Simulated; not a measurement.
## Simulated XPS, UPS and emission spectra of CsClO3

What would valence photoemission of CsClO3 look like, and what sets its shape?

Program: an electronic-structure code. Level of theory: DFT, r2SCAN, plane-wave PAW, default files, scalar-relativistic, in the first sound run; inputs show where later runs differ. Results are calculated unless marked as measured.

### Step 1. The structure

Symmetry: R3m, No. 160, trigonal system. Conventional cell: a = 6.424 Å, b = 6.424 Å, c = 8.254 Å, α = 90.00°, β = 90.00°, γ = 120.00°. Nearest to Cs lie 12 O at 3.22 to 3.56 Å. Nearest to Cl lie 3 O at 1.48 Å. Nearest to O lie 2 Cl at 1.48 to 3.20 Å and 4 Cs at 3.22 to 3.56 Å. Farther neighbours and most contacts between anions are not listed.

### Step 2. Self-consistent run, DOS and bands

The base run gives the projected DOS, from which the spectra are built. The DOS is taken on a denser mesh than the density.

The input, input.yaml:

```yaml
crystal:
  lattice:
    - [3.212, 1.8544490646, 2.7513333333]
    - [-3.212, 1.8544490646, 2.7513333333]
    - [0.0, -3.7088981293, 2.7513333333]
  atoms:
    - { symbol: Cs, position: [0.0, 0.0, 0.0] }
    - { symbol: Cl, position: [0.4652, 0.4652, 0.4652] }
    - { symbol: O, position: [0.1505, 0.5216, 0.5216] }
    - { symbol: O, position: [0.5216, 0.5216, 0.1505] }
    - { symbol: O, position: [0.5216, 0.1505, 0.5216] }
kpoints:
  mp_grid: { grid: [6, 6, 6] }
  band_path:
    path:
      - [[0.0, 0.0, 0.0], [0.5, 0.5, 0.5], [0.530466, 0.469534, 0.5]]
      - [[0.5, -0.469534, 0.469534], [0.5, 0.0, 0.0], [0.0, 0.0, 0.0], [0.484767, -0.484767, 0.0]]
      - [[0.515233, 0.0, 0.484767], [0.5, 0.0, 0.5], [0.0, 0.0, 0.0]]
    npoints: 12
scf:
  occupations: { method: fermi_dirac, width: 0.02 }
  n_extra_bands: 14
hamiltonian:
  xc: r2scan
  pseudopotentials: { kind: paw }
output:
  forces: true
  stress: true
  dos:
    projected: true
    de: 0.05
    e_range: [-30, 12]
    nscf_kmesh: { grid: [10, 10, 10] }
  fatbands: true
  write_density: true
  write_potential: true
  elf: true
  volumetric_format: npy
```

Started as:

```
$ dft run input.yaml --threads 2 --pin off --max-ram 4096MiB --backend cpu --events-out ev --progress --plain --runs-dir out
```

The runs that follow: with spin–orbit coupling; with PBEsol; other settings: basis.xc_grid = 2 and scf.convergence.dr2_threshold = 1e-09; other settings. Settings of the main run: cutoff 500 eV, 6×6×6 k-mesh, Fermi-Dirac occupations, smearing width 0.02 eV, photon energies (21.2, 60, 1486.7, 5950, 9251.7) eV, gaussian fwhm 0.15 eV, lorentzian fwhm at zero 0.05 eV, lorentzian slope 0.03 eV per eV, sample temperature 300 K, light linear, emission gaussian fwhm 0.3 eV, DOS k mesh 10×10×10, DOS method tetrahedron, paw.

**Question.** What will these runs give for the results at each level?

CsClO3 is an insulator or semiconductor at the base level (gap 5.89 eV), and its valence spectrum changes with photon energy as the shells' cross sections do. At 1486.7 eV the valence spectrum has its highest listed peaks within 13 eV at 5.9 eV (Cs 5p) and 6.8 eV (mixed, O 2s leading). The shell named is the one with most of the intensity, cross sections included, not always the one with most states there.

| Quantity | Value |
| --- | --- |
| least gap on the mesh and the path | 5.89 eV |
| strongest listed peak within 13 eV of the zero, at 1486.7 eV | 5.9 eV binding, mostly Cs 5p |
| r²SCAN (1.8 min on 2 threads) | gap 5.89 eV, highest Al Kα peak within 13 eV at 5.9 eV (Cs 5p) |
| spin–orbit (10 min on 2 threads) | gap 5.87 eV, highest Al Kα peak within 13 eV at 5.5 eV (Cs 5p) |
| PBEsol (52 s on 2 threads) | gap 5.39 eV, highest Al Kα peak within 13 eV at 5.8 eV (Cs 5p) |
| other settings (68 s on 2 threads) | gap 5.89 eV, highest Al Kα peak within 13 eV at 5.9 eV (Cs 5p) |

With spin-orbit coupling on, the gap on the path moves from 5.89 to 5.87 eV. With PBEsol, the gap on the path moves from 5.89 to 5.39 eV. At 60 eV the area is led by O 2p (77 %), at 9251.7 eV by Cs 5p (42 %). These are Kohn–Sham levels; self-energy shifts and satellites are missing. Each run has its own recipe for the spectra (widths, photon energies, in some runs the light), so peak heights and places can differ between runs for that reason too. Semilocal Kohn–Sham gaps are too small as a rule. Runs of this task that aren't shown: a run on the same cell and settings as one shown.

Wall times in the study that this comes from, which may hold more runs than are used here (CsClO3, 5 atoms, k-mesh 6×6×6, dense mesh 10×10×10), all on 2 threads of Arm Neoverse N1, shared host:

| run | level | cutoff | runs | wall time |
| --- | --- | --- | --- | --- |
| SCF, bands and DOS | r2SCAN | 500 eV | 1 | 1.8 min |
| SCF, bands and DOS | r2SCAN, spin-orbit | 500 eV | 1 | 10 min |
| SCF, bands and DOS | PBEsol | 420 eV | 2 | 52 s each |
| SCF and DOS (altered settings) | r2SCAN | 500 eV | 2 | 38 to 68 s each |

[Logs are printed without paths, hosts, clocks, repeated set-up lines and the standing remarks that a program may print on its own settings, such as how far it seeks lower states.]

[Hosts, paths, dates, database ids (printed as entryN), source tags and the programs' standing remarks are cut or masked in the printed files.]

[Maps of the electrostatic potential energy from the program leave out the sawtooth potential of an applied field or a dipole correction, so their vacuum need not be flat; work functions include it.]

[Peak lists hold at most the 14 tallest peaks of each spectrum; further lines can be left out.]
